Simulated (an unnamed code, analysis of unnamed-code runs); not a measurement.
# The antisite S_Zn in Al2ZnS4 (Fd-3m) at charge +1, part 2 of 2

Aim: the structure, spin and electronic states of S_Zn in Al2ZnS4 (Fd-3m) with charge +1. The model is a cell of 56 host atoms with 1 Zn taken out and 1 S put in.

unnamed code; plane-wave PAW DFT, PBEsol; relaxation and single points of a defect supercell at fixed charge in a uniform background.

So far: The structure; Geometry, PBEsol.

**3. Levels and charges at this geometry**

Level of this step: plane-wave PAW DFT, PBEsol; single point of a charged defect supercell on the structure relaxed with PBEsol; PAW set soft_1 (unnamed code).

The relaxed structure is kept and the sampling changed to a 2×2×2 shifted mesh. This run also reports how far each state near the gap is spread, and the spin density at the nuclei.

The sampling is now a 2×2×2 shifted mesh.

The input, qp1_M1.point/input.yaml:

```yaml
crystal:
  checkpoint: "../qp1_M1.relax_smeared.run"
  host: checkpoint
total_charge: 1
basis:
  ecutwfc: 420
  xc_grid: 2
hamiltonian:
  xc: pbesol
  pseudopotentials: { kind: paw, paw: { folder: soft_1 }, xc_functional: pbe }
kpoints:
  mp_grid: { grid: [2, 2, 2], shift: [0.5, 0.5, 0.5] }
magnetization:
  spin_polarized: true
  initial_magnetization: 1
  spin_locking: { lock_magnetization: hard }
scf:
  occupations: { method: fermi_dirac, width: 0.01 }
  max_iter: 60
output:
  forces: true
  eigenvalues: true
  charged_corrections:
    epsilon: 6.54
    static_epsilon: 11.03
    defect_position: [0.75, 0.75, 0.25]
  eigenstates: { localisation: true }
  populations: true
  efg: {}
  band_densities: [{ bands: [v1, v1] }, { bands: [c1, c1] }]
  write_density: true
  write_potential: true
  volumetric_format: npy
checkpoint:
  read: "../qp1_M1.relax_smeared.run"
  write: "../qp1_M1.point.run"
  compress: false
  write_wavefunctions: false
  write_every: 100000
```

Command:

```
$ dft run input.yaml --threads 4 --pin off --max-ram 7536MiB --backend cpu --events-out ev --progress --plain --runs-dir out
```

Numbers of over 12 decimals in the logs are rounded to 6 here.

Output:

```text
[...]
crystal.checkpoint: the structure is that of <dir>, a `relax` run, at its step 12: its result, under pbesol at a charge of 1 e; 56 atoms read, 0 with a starting moment; crystal.structure_sha256 for this input is
[...]
Crystal: 56 atoms, lattice volume = 992.076 Å³
Basis set: ecut = 420 eV, 19381 PW (Γ), exchange–correlation on 144×144×144 points (8 copies of the dense FFT grid, shifted against one another)
Bands: 221, of which v1, the nominal top of the filled ones, is band 165 counted from 1 (164 counted from 0)
Symmetry: 1 space group operations
[...]
k-points: 4 of 8 (time reversal used)
[...]
Stability of the state it starts from, as read at its close in the collinear treatment: not read negative (Ritz values of 1 − χ₀K, real part plus size of imaginary part, from 1.0 to 1.1, by its mixing steps under no symmetry); [...]
Starting moments: Σ|m| = 1 μB on 56 of 56 sites; this step starts from the density that it was given
[...]
iter 1 solved again at ethr=1.43e-5 eV; its pass at ethr=3.10e-3 eV (dr2=4.71e-2 eV) is discarded
[...]
SCF iter   9: F=-60623.604737 eV  HF=-60623.604737 eV  |F-HF|=1.06e-8  |Δ(HF+E_count)|=   2.42e-8  Δρ=6.69e-7 (↑6.55e-7 ↓6.69e-7)  dr2=1.26e-8  dr2_m=5.03e-11  M=1.000 μB ∫|m|=1.051 μB  ethr=1.01e-11  ⟨swp⟩=8.0  Hψ=10584  notcnv=0
SCF 1 converged in 9 iterations: F = -60623.604737 eV  dr2 = 1.26e-8
[...]
SCF converged after 9 iterations
[...]
Magnetization: 1.0000 μB (165.0000 up, 164.0000 down)
Absolute magnetization: 1.0505 μB (∫|ρ↑−ρ↓|, with the PAW one-centre terms)
[...]
Per-site moments (μB) at R_I (Å): [(2.4860610434707887e-5, 0.990989), (0.000410545, 0.975047), (0.00040646, 0.975131), [... 53 left out ...]
Free energy (F): -60623.604737 eV
[...]
Internal energy: -60623.604737 eV  (E = F + TS)
E sigma→0 (E₀):  -60623.604737 eV
Fermi energy:    6.681597 (↑ 7.254831, ↓ 6.566513) eV
[...]
--- Forces (eV/Å), atoms counted from 1 ---
  atom   1  Al    -0.00836398    -0.00953248     0.00561875
  atom   2  Al    -0.00210184    -0.01660134     0.01672302
  [... 17 atoms left out ...]
  atom  20  S     -0.09863525    -0.09728899    -0.09713368
  [... 7 atoms left out ...]
  atom  28  S      0.01352572     0.06344240     0.06308713
  [... 7 atoms left out ...]
  atom  36  S     -0.05370148    -0.05378153    -0.05406461
  [... 1 atom left out ...]
  atom  38  S      0.01339150    -0.01169184    -0.01185651
  atom  39  S     -0.01079482    -0.00199050    -0.01339197
  [... 2 atoms left out ...]
  atom  42  S     -0.00079588    -0.00990281    -0.01354175
  atom  43  S     -0.01162602     0.01254501    -0.01082000
  [... 4 atoms left out ...]
  atom  48  S     -0.01141529    -0.01086112     0.01208504
  [... 3 atoms left out ...]
  atom  52  S      0.06361035     0.01490021     0.06157372
  [... 3 atoms left out ...]
  atom  56  S      0.06190186     0.06037757     0.01626507
  max |Σ_I F_I| component: 2.41e-5 eV/Å
--- PAW observables at the nuclei: V_zz in 10²¹ V/m², potentials from the cell's mean, atoms counted from 1 ---
  [... 38 lines on atoms farther from the defect left out ...]
  atom  20  S  V_zz =   -23.316109   η = 0.0037   by run symmetry: allowed
            electrostatic potential = -1631.025559 V   contact ρ = 19853.662629 e/Å³   contact ρ_s (e/Å³): all electrons +0.616340, valence +0.652206
  [... 14 lines on atoms farther from the defect left out ...]
  atom  28  S  V_zz =   +14.163545   η = 0.0754   by run symmetry: allowed
[...]
atom  36  S  V_zz =    +4.805146   η = 0.0013   by run symmetry: allowed
[...]
atom  38  S  V_zz =    +3.033249   η = 0.0639   by run symmetry: allowed
[...]
atom  39  S  V_zz =    +3.059659   η = 0.1078   by run symmetry: allowed
[...]
atom  42  S  V_zz =    +3.059647   η = 0.1054   by run symmetry: allowed
[...]
atom  43  S  V_zz =    +3.030792   η = 0.0641   by run symmetry: allowed
[...]
atom  48  S  V_zz =    +3.027820   η = 0.0631   by run symmetry: allowed
[...]
atom  52  S  V_zz =   +14.253755   η = 0.0755   by run symmetry: allowed
[...]
atom  56  S  V_zz =   +14.377934   η = 0.0760   by run symmetry: allowed
[...]
--- Charged-cell corrections in eV (Makov–Payne, q = +1.000 e, ε = 6.540 of the electrons, 11.030 with the ions) ---
[...]
E_corr1          = +0.313185  (monopole, q²α_M/2εL)
  F Makov-Payne    = n/a  (the rows are of the electrons' constant alone; dft place-levels tells what screens the charge)
[...]
--- Band table (eV; the first three rows and the last of 8) ---
[...]
[... further k-points left out ...]
--- Löwdin populations: 56 sites ---
  site symbol       q [e]    m [muB]
     0     Al      2.5535    -0.0002
     1     Al      2.5584     0.0006
  [... 17 atoms left out ...]
    19      S      5.7100     0.3238
  [... 7 atoms left out ...]
    27      S      6.0848     0.0414
  [... 7 atoms left out ...]
    35      S      6.2154     0.2836
  [... 1 atom left out ...]
    37      S      6.4261     0.0019
    38      S      6.4238     0.0021
  [... 2 atoms left out ...]
    41      S      6.4238     0.0021
    42      S      6.4262     0.0019
  [... 4 atoms left out ...]
    47      S      6.4262     0.0019
  [... 3 atoms left out ...]
    51      S      6.0836     0.0411
  [... 3 atoms left out ...]
    55      S      6.0818     0.0407
  spilling = 0.010018 (of n_electrons = 329.000000)
--- Band densities, each state counted as filled ---
  window                                       electrons  max residual (eV)  cut levels
  bands: [v1, v1]                    1.000000 + 1.000000             2.8e-4           0
  bands: [c1, c1]                    1.000000 + 1.000000             3.6e-4           0
```

Wall time 3.7 min (4 threads of Arm Neoverse V2, shared host); peak memory 4.4 GiB.

Under PBEsol at a 2×2×2 shifted mesh the largest force component on this structure is 0.10 eV/Å.

From eigenstates.tsv, first k-point; energies on the run's zero. The participation number counts the atoms that a state is spread over, of 56; bands count from 0.

```
spin  band  energy (eV)  occupation  participation  largest share on  share
down   158        5.907        1.00           28.3               S30   0.08
down   159        5.907        1.00           28.3               S36   0.08
down   160        5.938        1.00           35.9               S30   0.04
down   161        6.066        1.00           37.6               S53   0.05
down   162        6.066        1.00           37.7               S27   0.05
down   163        6.194        1.00           12.8               S28   0.14
down   164        6.835        0.00            5.5               S36   0.30
down   165        8.144        0.00            6.4               S20   0.32
down   166        8.162        0.00            6.4               S20   0.32
down   167        9.185        0.00           39.6               Al9   0.05
down   168        9.350        0.00           44.0              Al14   0.05
  up   159        5.890        1.00           29.0               S36   0.07
  up   160        5.933        1.00           35.9               S30   0.04
  up   161        6.046        1.00           12.3               S28   0.14
  up   162        6.054        1.00           38.4               S53   0.05
  up   163        6.054        1.00           38.2               S27   0.05
  up   164        6.475        1.00            6.4               S36   0.30
  up   165        8.067        0.00            6.3               S20   0.32
  up   166        8.085        0.00            6.3               S20   0.32
  up   167        9.165        0.00           39.8               Al9   0.05
  up   168        9.336        0.00           43.9              Al14   0.05
  up   169        9.337        0.00           43.9               Al4   0.05
```

Under PBEsol at the first k-point of a 2×2×2 shifted mesh, the highest filled state is spin up, spread over 6 of 56 atoms, and the lowest empty one, 0.36 eV above it, is spin down, spread over 6 of 56 atoms.

Löwdin populations of the atoms near the centre, and their excess over far atoms of the same element, which can also hold differences between inequivalent host sites (the log counts sites from 0):

```
atom  distance from the centre (Å)  electrons  excess
 S20                          0.43      5.710  -0.707
 S52                          2.39      6.084  -0.333
 S28                          2.39      6.085  -0.332
 S56                          2.39      6.082  -0.335
 S36                          2.44      6.215  -0.201
 S48                          4.12      6.426   0.009
 S43                          4.13      6.426   0.009
 S38                          4.13      6.426   0.009
```

The largest moments in the atoms' spheres: S20 0.21, S36 0.18, S28 0.03, S52 0.03, S56 0.03, S27 0.02 μB.

Contact couplings A = (2/3) μ0 ge μB gN μN ρs / (2S h), for each element's most abundant magnetic isotope:

```csv
atom,isotope,distance from the centre (Å),contact spin density (e/Å³),A (MHz)
S36,33S,2.44,0.917,46.7
S20,33S,0.43,0.616,31.4
Al12,27Al,4.20,0.0846,14.6
Al11,27Al,4.19,0.0842,14.5
Al10,27Al,4.19,0.0839,14.5
S28,33S,2.39,0.136,6.9
S52,33S,2.39,0.135,6.9
S56,33S,2.39,0.133,6.7
S53,33S,5.36,0.0509,2.6
S27,33S,5.37,0.0509,2.6
```

Spin density in the ac plane at fractional y = 0.750, through the centre, with atoms of Zn and S within 0.45 Å of it.

Ten even steps from '_' (-0.04 × 1e-2 e/Å³) to '@' (9.69 × 1e-2 e/Å³), each cell a mean:
```
________________________________________________________
________________________________________________________
________________________________________________________
________________________________________________________
________________________________________________________
________________________________________________________
________________________________________________________
________________________________________________________
________________________________________________________
________________________________________________________
________________________________________________________
________________________________________________________
________________________________________________________
________________________________________________________
________________________________________________________
______________________________________....______________
______________________________________::==++::__________
______________________________________..**@@**..________
__________________________________..::....++++::________
__________________________________..==++..__....________
____________________________________::--..______________
________________________________________________________
________________________________________________________
________________________________________________________
```
Columns run along a (10.0 Å), rows up along c (10.0 Å). Atoms in or near the plane, at fractional coordinates: Zn at (0.25, 0.75), S at (0.72, 0.23).

Electrostatic potential energy in the ac plane at fractional y = 0.750, through the centre, with atoms of Zn and S within 0.45 Å of it. With pseudopotentials it is smooth inside the atoms' cores, unlike the true potential.

Ten even steps from '_' (-25 eV) to '@' (11 eV), each cell a mean:
```
@@@@@@@@@@@@@@@@@@@@@@@@@@@@@@@@@@@@@@@@@@@@@@@@@@@@@@@@
@@@@@@@@@@@@@@@@@@@@@@@@@@@@@@@@@@%%%%@@@@@@@@%%%%%%@@@@
@@@@@@@@@@@@@@@@@@@@@@@@@@@@@@@@%%####%%@@@@%%%%##%%%%@@
@@@@@@@@@@%%**++**%%@@@@@@@@@@@@%%####%%@@@@%%%%##%%%%@@
@@@@@@@@%%--______++%%@@@@@@@@@@@@%%%%@@@@@@@@%%%%%%@@@@
@@@@@@@@##________::%%@@@@@@@@@@@@@@@@@@@@@@@@@@@@@@@@@@
@@@@@@@@##..______==%%@@@@@@@@@@@@@@%%@@@@@@@@@@@@@@@@@@
@@@@@@@@%%**::..--##@@@@@@@@@@@@%%%%%%%%@@@@@@%%%%%%@@@@
@@@@@@@@@@@@%%%%%%@@@@@@@@@@@@@@%%####%%@@@@%%%%##%%%%@@
@@@@@@@@@@@@@@@@@@@@@@@@@@@@@@@@%%%%%%%%@@@@@@%%%%%%@@@@
@@@@@@@@@@@@@@@@@@@@@@@@@@@@@@@@@@@@@@@@@@@@@@@@@@@@@@@@
@@@@@@@@@@@@@@@@@@@@@@@@@@@@@@@@@@@@@@@@@@@@@@@@@@@@@@@@
@@@@@@@@@@@@@@@@@@@@@@@@@@@@@@@@@@@@@@@@@@@@@@@@@@@@@@@@
@@@@@@%%%%@@@@@@@@%%%%%%@@@@@@@@@@@@@@@@@@@@@@@@@@@@@@@@
@@@@%%####%%@@@@%%%%##%%%%@@@@@@@@@@@@@@@@@@@@@@@@@@@@@@
@@@@%%%%%%%%@@@@%%%%##%%%%@@@@@@@@@@@@%%%%@@@@@@@@@@@@@@
@@@@@@%%%%@@@@@@@@%%%%%%@@@@@@@@@@@@##++--++##@@@@@@@@@@
@@@@@@@@@@@@@@@@@@@@@@@@@@@@@@@@@@%%==______--%%@@@@@@@@
@@@@@@@@@@@@@@@@@@@@@@@@@@@@@@@@@@%%::______::%%@@@@@@@@
@@@@%%%%%%%%@@@@@@%%%%%%@@@@@@@@@@%%++..____==%%@@@@@@@@
@@@@%%####%%@@@@%%%%##%%%%@@@@@@@@@@%%**++**%%@@@@@@@@@@
@@@@%%%%%%%%@@@@@@%%%%%%@@@@@@@@@@@@@@@@@@@@@@@@@@@@@@@@
@@@@@@@@@@@@@@@@@@@@@@@@@@@@@@@@@@@@@@@@@@@@@@@@@@@@@@@@
@@@@@@@@@@@@@@@@@@@@@@@@@@@@@@@@@@@@@@@@@@@@@@@@@@@@@@@@
```
Columns run along a (10.0 Å; values clipped at the 3rd and 97th percentile), rows up along c (10.0 Å). Atoms in or near the plane, at fractional coordinates: Zn at (0.25, 0.75), S at (0.72, 0.23).

Valence density in the ac plane at fractional y = 0.750, through the centre, with atoms of Zn and S within 0.45 Å of it. It is the smooth field of the valence electrons, not physical close to the nuclei.

Ten steps, logarithmic in the rise over the least value, from '0' (0 e/Å³) to '9' (26 e/Å³), each cell a mean:
```
0000000000000000000000000000
0000000000000000111100011100
0000000000000000122110112110
0000111211100000121100112110
0000125641100000111000011100
0000148972100000000000000000
0000137862100000011000001100
0000113321100000111100011110
0000011111000000122110112110
0000000000000000111100111110
0000000000000000011000001100
0000000000000000000000000000
0000000000000000000000000000
0011110001110000000000000000
0012211011211000000000000000
0011110011211000000111000000
0011100001110000001222210000
0000000000000000012333310000
0001100000110000012323310000
0011110001111000012333210000
0012211011221000011222100000
0011110011111000000000000000
0001100000110000000000000000
0000000000000000000000000000
```
Columns run along a (10.0 Å), rows up along c (10.0 Å). Atoms in or near the plane, at fractional coordinates: Zn at (0.25, 0.75), S at (0.72, 0.23).

From the caveats of place-levels on the PBEsol run of this state at a 2×2×2 shifted mesh, each cut to its opening words:

- charge +1 (1 μB): it parts from the run at its places by a charge that spreads by about 1.9 Å along one vector (1.7 Å or more is wide), by the spins about the atoms, where the [...]
- charge +1 (1 μB): its sublattices stand up to 0.0201 Å off the host's, which by the two runs' forces adds about +0.01 eV to its energy against the host's, and moves the band [...]

**4. Outcome**

| Item | Value |
| --- | --- |
| charge | +1 |
| total moment | 1.00 μB, locked in the input |
| energy gained in the first finished relaxation of this state as set up | 1.39 eV, from the randomly displaced start |
| largest displacement from the ideal sites | 0.44 Å |
| neighbours of S20 | S 2.28, S 2.28, S 2.29, S 2.87, S 3.76, S 3.76, S 3.76 Å |
| correction by place-levels, image charge and alignment (PBEsol) | 0.11 eV |
| move of S20 off its site | 0.44 Å |
| highest filled state at the first k-point | spin up, spread over 6 of 56 atoms |
| lowest empty state at the first k-point | 0.36 eV above it, spin down, spread over 6 of 56 atoms |
| largest moment in an atom's sphere | 0.21 μB on S20 |
| largest contact hyperfine coupling | 47 MHz (33S, S36) |

**Reading.** At charge +1 the cell relaxes by 1.39 eV from its start (a figure that depends in part on that start) in its first finished relaxation; after the last one (PBEsol) atoms stand up to 0.44 Å from the ideal sites; at the first k-point the highest filled state is spread over 6 of 56 atoms and the lowest empty one lies 0.36 eV above it. place-levels (PBEsol) holds charge +1 at 1 μB, and puts (+1/0) at 0.26 eV above the valence top, with a gap of 2.37 eV. The energy fell by 1.386 eV from the randomly displaced start; against the sites as typed, S20 ends farthest off, by 0.44 Å, once the mean shift is taken out. Against a neutral run at the same places, place-levels reads the difference in charge as wide (1.86 Å where it is widest against the cell, wide from 1.73 Å); the carrier so read can be that of either run. Limits: PBEsol makes the gap too small and tends to spread out bound carriers.

[Logs are printed without paths, hosts, clocks, repeated set-up lines and the standing remarks that a program may print on its own settings, such as how far it seeks lower states.]

[Hosts, paths, dates, database ids (printed as entryN), source tags and the programs' standing remarks are cut or masked in the printed files.]

[A defect's name tells the site on which it was built; relaxed atoms can leave that site.]

[For some hosts the program warned that the k-mesh of the response run may be too coarse for force constants and the static dielectric constant; such warnings are not shown here.]
